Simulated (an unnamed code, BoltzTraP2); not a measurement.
# Carriers in WS2 (Tungstenite)

How do electrons and holes move in WS2 (Tungstenite)? Find the band edges, their curvature and the transport coefficients against doping.

Calculated with the unnamed code; DFT PBEsol+D4, scalar-relativistic, plane waves, PAW.

Most raw output is cut from this account.

## 1. Starting point

The structure is trigonal, space group R3m (No. 160). Conventional cell: a = 3.158 Å, b = 3.158 Å, c = 18.490 Å, α = 90.00°, β = 90.00°, γ = 120.00°. Nearest to W lie 6 S at 2.39 to 2.42 Å. Nearest to S lie 3 W at 2.39 Å. S has 3 W at 2.42 Å nearest. Farther neighbours and most contacts between anions are not listed.

Coordinates:

```cif
data_structure
_symmetry_space_group_name_H-M 'R3m:H'
_symmetry_Int_Tables_number 160
_cell_length_a 3.1580
_cell_length_b 3.1580
_cell_length_c 18.4900
_cell_angle_alpha 90.000
_cell_angle_beta 90.000
_cell_angle_gamma 120.000
_cell_volume 159.70
loop_
_atom_site_label
_atom_site_type_symbol
_atom_site_symmetry_multiplicity
_atom_site_Wyckoff_symbol
_atom_site_fract_x
_atom_site_fract_y
_atom_site_fract_z
_atom_site_occupancy
W1 W 3 a 0.00000 0.00000 0.00000 1
S1 S 3 a 0.66667 0.33333 0.08363 1
S2 S 3 a 0.33333 0.66667 0.24767 1
```

## 2. A first look on a coarse mesh

A cheap first run: it tells metal from semiconductor and sets the mesh and the occupations of what follows.

The input, input.yaml:

```yaml
crystal:
  lattice:
    - [1.579, 0.911636, 6.163333]
    - [-1.579, 0.911636, 6.163333]
    - [0.0, -1.823272, 6.163333]
  atoms:
    - { symbol: W, position: [1.0, 0.0, 0.0] }
    - { symbol: S, position: [0.7503, 0.7503, 0.7503] }
    - { symbol: S, position: [0.581, 0.581, 0.581] }
kpoints:
  mp_grid: { grid: [6, 6, 6] }
hamiltonian:
  xc: pbesol
  dispersion: d4
scf:
  occupations: { method: gaussian, width: 0.1 }
output:
  forces: true
  stress: true
  eigenvalues: true
```

Launch:

```
$ dft run input.yaml --threads 2 --pin off --max-ram 5120MiB --backend cpu --events-out ev --progress --plain --runs-dir out
```

It took 0.6 s on 2 threads of AMD EPYC 9R45, shared host; peak memory 0.4 GiB.

This step gave:

- free energy: -12029.8349 eV
- pressure: -2.823 GPa
- energy per atom: -4009.9450 eV
- volume per atom: 17.74 Å³
- VBM k: -0.5, -0.5, -0.5
- CBM k: 0, 0.1667, -0.1667
- gap on the ground-state mesh: 0.9735 eV
- direct gap on the ground-state mesh: 1.884 eV

Force by atom:

```csv
atom,x (eV/Å),y (eV/Å),z (eV/Å),size
W1,0.000,0.000,-0.598,0.598
S2,0.000,0.000,0.250,0.250
S3,0.000,0.000,0.348,0.348
```

The cell starts stretched (-2.8 GPa), and the mesh shows a gap of 0.97 eV.

## 3. Relaxing the structure

Gaps and masses hang on the geometry, which is therefore relaxed at this level first.

input.yaml, the sections that differ from step 2:

```yaml
kpoints:
  mp_grid: { grid: [12, 12, 12] }
scf:
  occupations: { method: gaussian, width: 0.02 }
output:
  forces: true
  stress: true
  eigenvalues: true
  write_density: true
  write_potential: true
  elf: true
  volumetric_format: npy
relax:
  adjacent_minimum: "off"
  f_tol: 0.005
  max_steps: 80
  cell: { stress_tol: 0.05 }
# crystal, hamiltonian: as in step 2
```

The job ended after 20 s (2 threads; peak memory 0.57 GiB).

Step by step:

```csv
step,energy less that of the first step (eV),largest force component (eV/Å),pressure (GPa),volume (Å³)
1,0.0000,0.6000,-2.83,53.23
2,0.0070,0.3349,2.78,48.83
3,-0.0222,0.1110,-0.64,51.42
4,-0.0245,0.0311,0.07,50.54
5,-0.0245,0.0278,0.17,50.66
6,-0.0245,0.0005,0.00,50.66
7*,-0.0241,0.0004,-0.01,50.66
```

Relaxation steps marked * repeat the geometry before them on a plane-wave basis chosen anew for their cell, so energy and pressure can jump there. Relaxation step 2 was tried and not accepted.

Forces are held to the 6 operations that the run works with; a distortion that breaks them can't arise in this run.

```csv
"conventional cell, symmetrised",before,after,change
a (Å),3.158,3.131,-0.9 %
b (Å),3.158,3.131,-0.9 %
c (Å),18.490,17.903,-3.2 %
volume (Å³/atom),17.74,16.89,-4.8 %
```

The atoms that moved most (Å, as changes of fractional coordinates times the final cell):

```csv
atom,dx,dy,dz,length
S2,0.000,0.000,0.059,0.059
S3,0.000,0.000,-0.047,0.047
W1,0.000,0.000,-0.012,0.012
```

Final coordinates:

```cif
data_structure
_symmetry_space_group_name_H-M 'P 1'
_symmetry_Int_Tables_number 1
_cell_length_a 6.2354
_cell_length_b 6.2354
_cell_length_c 6.2354
_cell_angle_alpha 29.081
_cell_angle_beta 29.081
_cell_angle_gamma 29.081
_cell_volume 50.66
loop_
_atom_site_label
_atom_site_type_symbol
_atom_site_fract_x
_atom_site_fract_y
_atom_site_fract_z
_atom_site_occupancy
W1 W 0.99935 0.99935 0.99935 1
S2 S 0.75358 0.75358 0.75358 1
S3 S 0.57837 0.57837 0.57837 1
```

This step gave:

- free energy: -12029.8608 eV
- pressure: -0.005962 GPa
- energy per atom: -4009.9536 eV
- volume per atom: 16.89 Å³
- gap on the ground-state mesh: 0.8125 eV
- direct gap on the ground-state mesh: 1.990 eV

Valence density in the ac plane of the conventional cell at fractional y = 0.000, with atoms of W and S within 0.2 Å of it. It is the smooth field of the valence electrons, not physical close to the nuclei.

Ten steps, logarithmic in the rise over the least value, from '0' (0.0 e/Å³) to '9' (4.6 e/Å³), each cell a mean:
```
99975444456899
55444555554445
22234445443322
11111222221111
55443111123455
56665432345666
66665443445666
44445556554444
55555555555555
56665433445666
66665322245666
44432110112344
11112233222111
11234555544321
22334555554322
33344566654433
33344556554333
22334556554322
11233455543211
00011222221000
00112233221100
22334455544322
66555555555556
99986444456899
```
Columns run along a (3.1 Å), rows up along c (17.9 Å), edges of the conventional cell, whose origin can differ from the input's. Atoms in or near the plane, at fractional coordinates: W at (0.00, 0.00), S at (0.00, 0.75), S at (0.00, 0.58).

ELF in the ac plane of the conventional cell at fractional y = 0.000, with atoms of W and S within 0.2 Å of it. It is the smooth field of the valence electrons, not physical close to the nuclei.

Ten even steps from '0' (0.01) to '9' (0.85), each cell a mean:
```
56653344433566
33346788875433
11246888875321
11111334321111
99875200135799
45898621379975
56887522358875
44433233223344
55543222223455
35898532368974
67998521369986
98753100024688
00012455532100
00146899986310
11235677765321
44322233322334
33322333332333
01246788875311
00146899875310
00011233321000
00012444432100
11247888876421
33345777765433
45753334334665
```
Columns run along a (3.1 Å), rows up along c (17.9 Å), edges of the conventional cell, whose origin can differ from the input's. Atoms in or near the plane, at fractional coordinates: W at (0.00, 0.00), S at (0.00, 0.75), S at (0.00, 0.58).

Electrostatic potential energy in the ac plane of the conventional cell at fractional y = 0.000, with atoms of W and S within 0.2 Å of it. With pseudopotentials it is smooth inside the atoms' cores, unlike the true potential.

Values in eV, 24 rows by 14 columns, each cell a mean:
```
-29 -28 -25 -16  -2   8  11  12  10   5  -6 -19 -27 -29
  4   5   7   9   9   8   7   6   7   9  10   9   6   4
 16  16  15  14  12  10   8   7   8  11  13  14  15  16
 16  16  16  16  16  16  15  15  15  16  16  16  16  16
  3   5   9  12  14  16  16  16  16  15  14  11   7   4
-19 -23 -23 -10   5  12  14  15  14  11   2 -15 -25 -22
-19 -19 -13  -2   7  10  10  10  10   9   5  -6 -16 -19
 10  10  10   8   5   0  -4  -5  -3   2   6   9  10  10
  6   7   8   8   6   2  -1  -2   0   4   7   8   8   7
-21 -22 -19  -6   6  11  12  12  12   9   3 -11 -21 -22
-20 -21 -18  -6   7  13  15  15  15  12   4 -10 -21 -21
  9  10  12  14  15  16  16  17  16  16  15  14  11  10
 16  16  16  16  16  15  15  14  15  15  16  16  16  16
 16  16  15  14  12   9   6   5   7  10  12  14  15  16
 15  15  14  13  10   8   6   5   6   9  11  13  14  15
 14  14  12   9   5   0  -4  -6  -3   2   7  10  13  14
 15  14  13  10   7   2  -1  -3  -1   4   8  11  13  14
 15  15  14  13  11   8   6   5   6   9  11  13  15  15
 16  16  15  14  12  10   8   7   8  11  13  14  15  16
 17  17  16  16  16  16  15  15  15  16  16  16  17  17
 17  17  16  16  16  15  14  14  15  15  16  16  16  17
 15  15  15  13  12   9   6   5   7  10  12  14  15  15
 -4  -2   2   6   9   9   8   8   9   9   8   5   1  -3
-30 -30 -29 -21  -5   7  11  12  10   4  -9 -24 -29 -30
```
Columns run along a (3.1 Å; values clipped at the 3rd and 97th percentile), rows up along c (17.9 Å), edges of the conventional cell, whose origin can differ from the input's. Atoms in or near the plane, at fractional coordinates: W at (0.00, 0.00), S at (0.00, 0.75), S at (0.00, 0.58).

## 4. Tight relaxation

The runs that follow take small differences, which need a base closer to rest than an ordinary relaxation gives.

The input, input.yaml:

```yaml
crystal:
  lattice:
    - [1.5654989469, 0.9038412384, 5.967671263]
    - [-1.5654989469, 0.9038412384, 5.967671263]
    - [0.0, -1.8076824768, 5.967671263]
  atoms:
    - { symbol: W, position: [0.9993485747, -0.0006514253, -0.0006514253] }
    - { symbol: S, position: [0.7535829541, 0.7535829541, 0.7535829541] }
    - { symbol: S, position: [0.5783684712, 0.5783684712, 0.5783684712] }
kpoints:
  mp_grid: { grid: [12, 12, 12] }
hamiltonian:
  xc: pbesol
  dispersion: d4
scf:
  occupations: { method: fixed }
output:
  forces: true
  stress: true
  eigenvalues: true
relax:
  adjacent_minimum: "off"
  f_tol: 0.001
  max_steps: 60
  cell: { stress_tol: 0.01 }
```

The job ended after 7.4 s (2 threads; peak memory 0.55 GiB; 15 s of CPU time).

Little changed from the start: no atom moved by 0.005 Å and no cell edge by 0.1 %.

This step gave:

* pressure: 8.24e-4 GPa
* volume per atom: 16.88 Å³
* gap on the ground-state mesh: 0.8114 eV

## 5. Band mesh and path

A mesh of 18×18×18 points at fixed density shows where the extrema lie and feeds the interpolation.

The input, input.yaml:

```yaml
crystal:
  lattice:
    - [1.5654994936, 0.903841554, 5.9664065407]
    - [-1.5654994936, 0.903841554, 5.9664065407]
    - [0.0, -1.8076831081, 5.9664065407]
  atoms:
    - { symbol: W, position: [0.9993487175, -0.0006512825, -0.0006512825] }
    - { symbol: S, position: [0.7535998049, 0.7535998049, 0.7535998049] }
    - { symbol: S, position: [0.5783514776, 0.5783514776, 0.5783514776] }
kpoints:
  mp_grid: { grid: [12, 12, 12] }
  band_path:
    path:
      - [[0.0, 0.0, 0.0], [-0.5, -0.5, -0.5], [-0.5, -0.18196583, -0.81803417]]
      - [[-0.18196583, 0.18196583, -0.5], [0.0, 0.0, -0.5], [0.0, 0.0, 0.0], [0.0, 0.34098291, -0.34098291]]
      - [[-0.34098291, 0.0, -0.65901709], [-0.5, 0.0, -0.5], [0.0, 0.0, 0.0]]
    npoints: 8
hamiltonian:
  xc: pbesol
  dispersion: d4
scf:
  occupations: { method: gaussian, width: 0.01 }
  n_extra_bands: 9
output:
  eigenvalues: true
  boltztrap: { nscf_kmesh: [18, 18, 18] }
checkpoint:
  read: start.run
  write: ck
  compress: false
  write_wavefunctions: false
  write_every: 100000
```

Wall time 8.3 s (2 threads); peak memory 0.61 GiB; 16 s of CPU time.

The electronic bands at the labelled points (eV, zero at the Fermi level of the run; v1 is the highest filled band, c1 the lowest empty one):

```csv
point,v4,v3,v2,v1,c1,c2,c3,c4
Γ,-2.79,-2.79,-1.94,-1.78,1.71,1.71,2.08,2.08
halfway,-3.54,-2.76,-2.76,-0.74,1.76,1.76,2.00,2.00
T,-4.07,-2.74,-2.74,-0.41,1.81,1.81,1.91,1.91
halfway,-4.78,-3.50,-2.73,-2.12,1.11,1.71,2.14,3.53
H2,-5.25,-4.70,-3.56,-1.22,0.84,1.92,3.09,4.44
jump to H0,-5.25,-4.70,-3.56,-1.22,0.84,1.92,3.09,4.44
halfway,-4.64,-4.03,-3.33,-1.67,1.40,2.19,2.49,3.85
L,-4.73,-3.08,-2.31,-2.23,1.90,2.07,3.16,3.28
halfway,-3.95,-3.10,-2.39,-2.21,0.79,1.58,2.45,2.87
Γ,-2.79,-2.79,-1.94,-1.78,1.71,1.71,2.08,2.08
halfway,-4.46,-3.47,-2.30,-2.09,0.40,1.71,2.17,3.61
S0,-5.26,-4.59,-3.63,-1.20,0.80,1.93,3.02,4.51
jump to S2,-5.26,-4.59,-3.63,-1.20,0.80,1.93,3.02,4.51
halfway,-4.90,-4.21,-3.59,-1.58,1.58,2.48,2.96,3.50
F,-4.60,-3.85,-2.54,-2.10,1.83,2.25,2.69,4.01
halfway,-3.88,-3.17,-2.81,-2.03,0.99,1.35,2.42,3.13
Γ,-2.79,-2.79,-1.94,-1.78,1.71,1.71,2.08,2.08
```

On this path the gap is indirect, 0.80 eV, with the valence top at T and the conduction bottom between Γ and S0. The least direct gap is 2.00 eV.

## 6. Search between mesh points

An extremum need not lie on a mesh point. Small steps around each candidate give slope and curvature, and a Newton step moves towards the true extremum.

input.yaml, the sections that differ from step 5:

```yaml
kpoints:
  mp_grid: { grid: [12, 12, 12] }
output:
  eigenvalues: true
  eigenstates:
    kpoints:
      - [0.0, 0.166666667, -0.166666667]
      - [0.016220484, 0.150446183, -0.166666667]
      - [0.009364901, 0.176031567, -0.185396468]
      - [0.061819248, 0.228485915, -0.104847418]
      - [0.018091599, 0.161819037, -0.179910636]
      - [0.004847629, 0.148575068, -0.153422697]
      - [0.055182424, 0.198909862, -0.122953857]
      - [-0.032243195, 0.111484243, -0.210379476]
      [... 30 more points cut here ...]
# crystal, hamiltonian, scf, checkpoint: as in step 5
```

Elapsed: 3 s, on 2 threads; peak memory 0.56 GiB; 5.8 s of CPU time.

## 7. Search between mesh points

input.yaml, the sections that differ from step 6:

```yaml
output:
  eigenvalues: true
  eigenstates:
    kpoints:
      - [0.0, 0.181491709, -0.181491709]
      - [0.005406828, 0.176084881, -0.181491709]
      - [0.003121634, 0.184613343, -0.187734977]
      - [0.020606416, 0.202098125, -0.160885293]
      - [0.006030533, 0.179875833, -0.185906366]
      - [0.001615876, 0.175461176, -0.177077053]
      - [0.018394141, 0.192239441, -0.166920773]
      - [-0.010747732, 0.163097568, -0.196062646]
      - [0.016778265, 0.198269974, -0.171335429]
      - [-0.012363608, 0.169128101, -0.200477303]
      - [-0.005406828, 0.186898537, -0.181491709]
      - [-0.003121634, 0.178370076, -0.175248442]
      - [-0.020606416, 0.160885293, -0.202098125]
      - [-0.006030533, 0.183107586, -0.177077053]
      - [-0.001615876, 0.187522242, -0.185906366]
      - [-0.018394141, 0.170743978, -0.196062646]
      - [0.010747732, 0.199885851, -0.166920773]
      - [-0.016778265, 0.164713445, -0.191647989]
      - [0.012363608, 0.193855318, -0.162506116]
# crystal, kpoints, hamiltonian, scf, checkpoint: as in step 6
```

It took 2.8 s on 2 threads; peak memory 0.56 GiB; 5.5 s of CPU time.

## 8. Effective masses

Central differences along 13 directions give the curvature at each extremum. Two step lengths are used, which the caption names.

input.yaml, the sections that differ from step 7:

```yaml
output:
  eigenvalues: true
  eigenstates:
    kpoints:
      - [0.0, 0.180780121, -0.180780121]
      - [0.001993256, 0.178786865, -0.180780121]
      - [0.001150807, 0.181930928, -0.183081734]
      - [0.007596665, 0.188376785, -0.173183456]
      - [0.002223188, 0.180184419, -0.182407607]
      - [0.000595701, 0.178556933, -0.179152634]
      - [0.006781098, 0.184742329, -0.175408468]
      - [-0.003962208, 0.173999023, -0.186151774]
      [... 151 more points cut here ...]
# crystal, kpoints, hamiltonian, scf, checkpoint: as in step 7
```

Run time: 4.2 s. Hardware: 2 threads; peak memory 0.55 GiB; 8.1 s of CPU time.

This step gave:

- gap: 0.7902 eV
- least direct gap at the extrema: 2.218 eV

Principal masses from central differences at 0.008 and 0.03 1/Å; none where several bands meet, where no mass tensor could be fitted or where the gap at the point is too small for a parabola; further search points (duplicates, points on the flank of a listed extremum, points without a mass tensor) are left out. Band extrema:

```csv
band,point,k1,k2,k3,valleys in the zone,degeneracy,E - E_VBM (eV),direct gap there (eV),m1 (m_e),m2 (m_e),m3 (m_e),DOS mass of one valley (m_e),conductivity mass (m_e),non-parabolicity (1/eV)
conduction,"(0,0.18,-0.18)",0,0.1808,-0.1808,6,1,0.7902,2.444,0.393,0.554,0.559,0.496,0.489,-
valence,T,-0.5,-0.5,-0.5,1,1,0,2.218,0.521,0.521,0.835,0.61,0.596,-
```

Cartesian directions of the cell. Directional masses, by row:

```csv
band,point,branch from the edge,offset from the edge (eV),m along 100 (m_e),m along 010 (m_e),m along 001 (m_e),m along 110 (m_e),m along 101 (m_e),m along 011 (m_e),m along 111 (m_e)
conduction,"(0,0.18,-0.18)",1,0,0.551,0.553,0.397,0.554,0.487,0.478,0.519
valence,T,1,0,0.521,0.521,0.832,0.521,0.643,0.642,0.596
```

The refined gap is 0.790 eV, 21 meV under the value on the ground-state mesh, which misses an extremum. Spin–orbit coupling is left out, and with these heavy atoms it can move the edges and change the masses.

(Part 1 of 2 ends here.)

[Launcher and loader lines and one remark on files are left out of these logs.]

[Logs are printed without paths, hosts, clocks, repeated set-up lines and the standing remarks that a program may print on its own settings, such as how far it seeks lower states.]

[Hosts, paths, dates, database ids (printed as entryN), source tags and the programs' standing remarks are cut or masked in the printed files.]
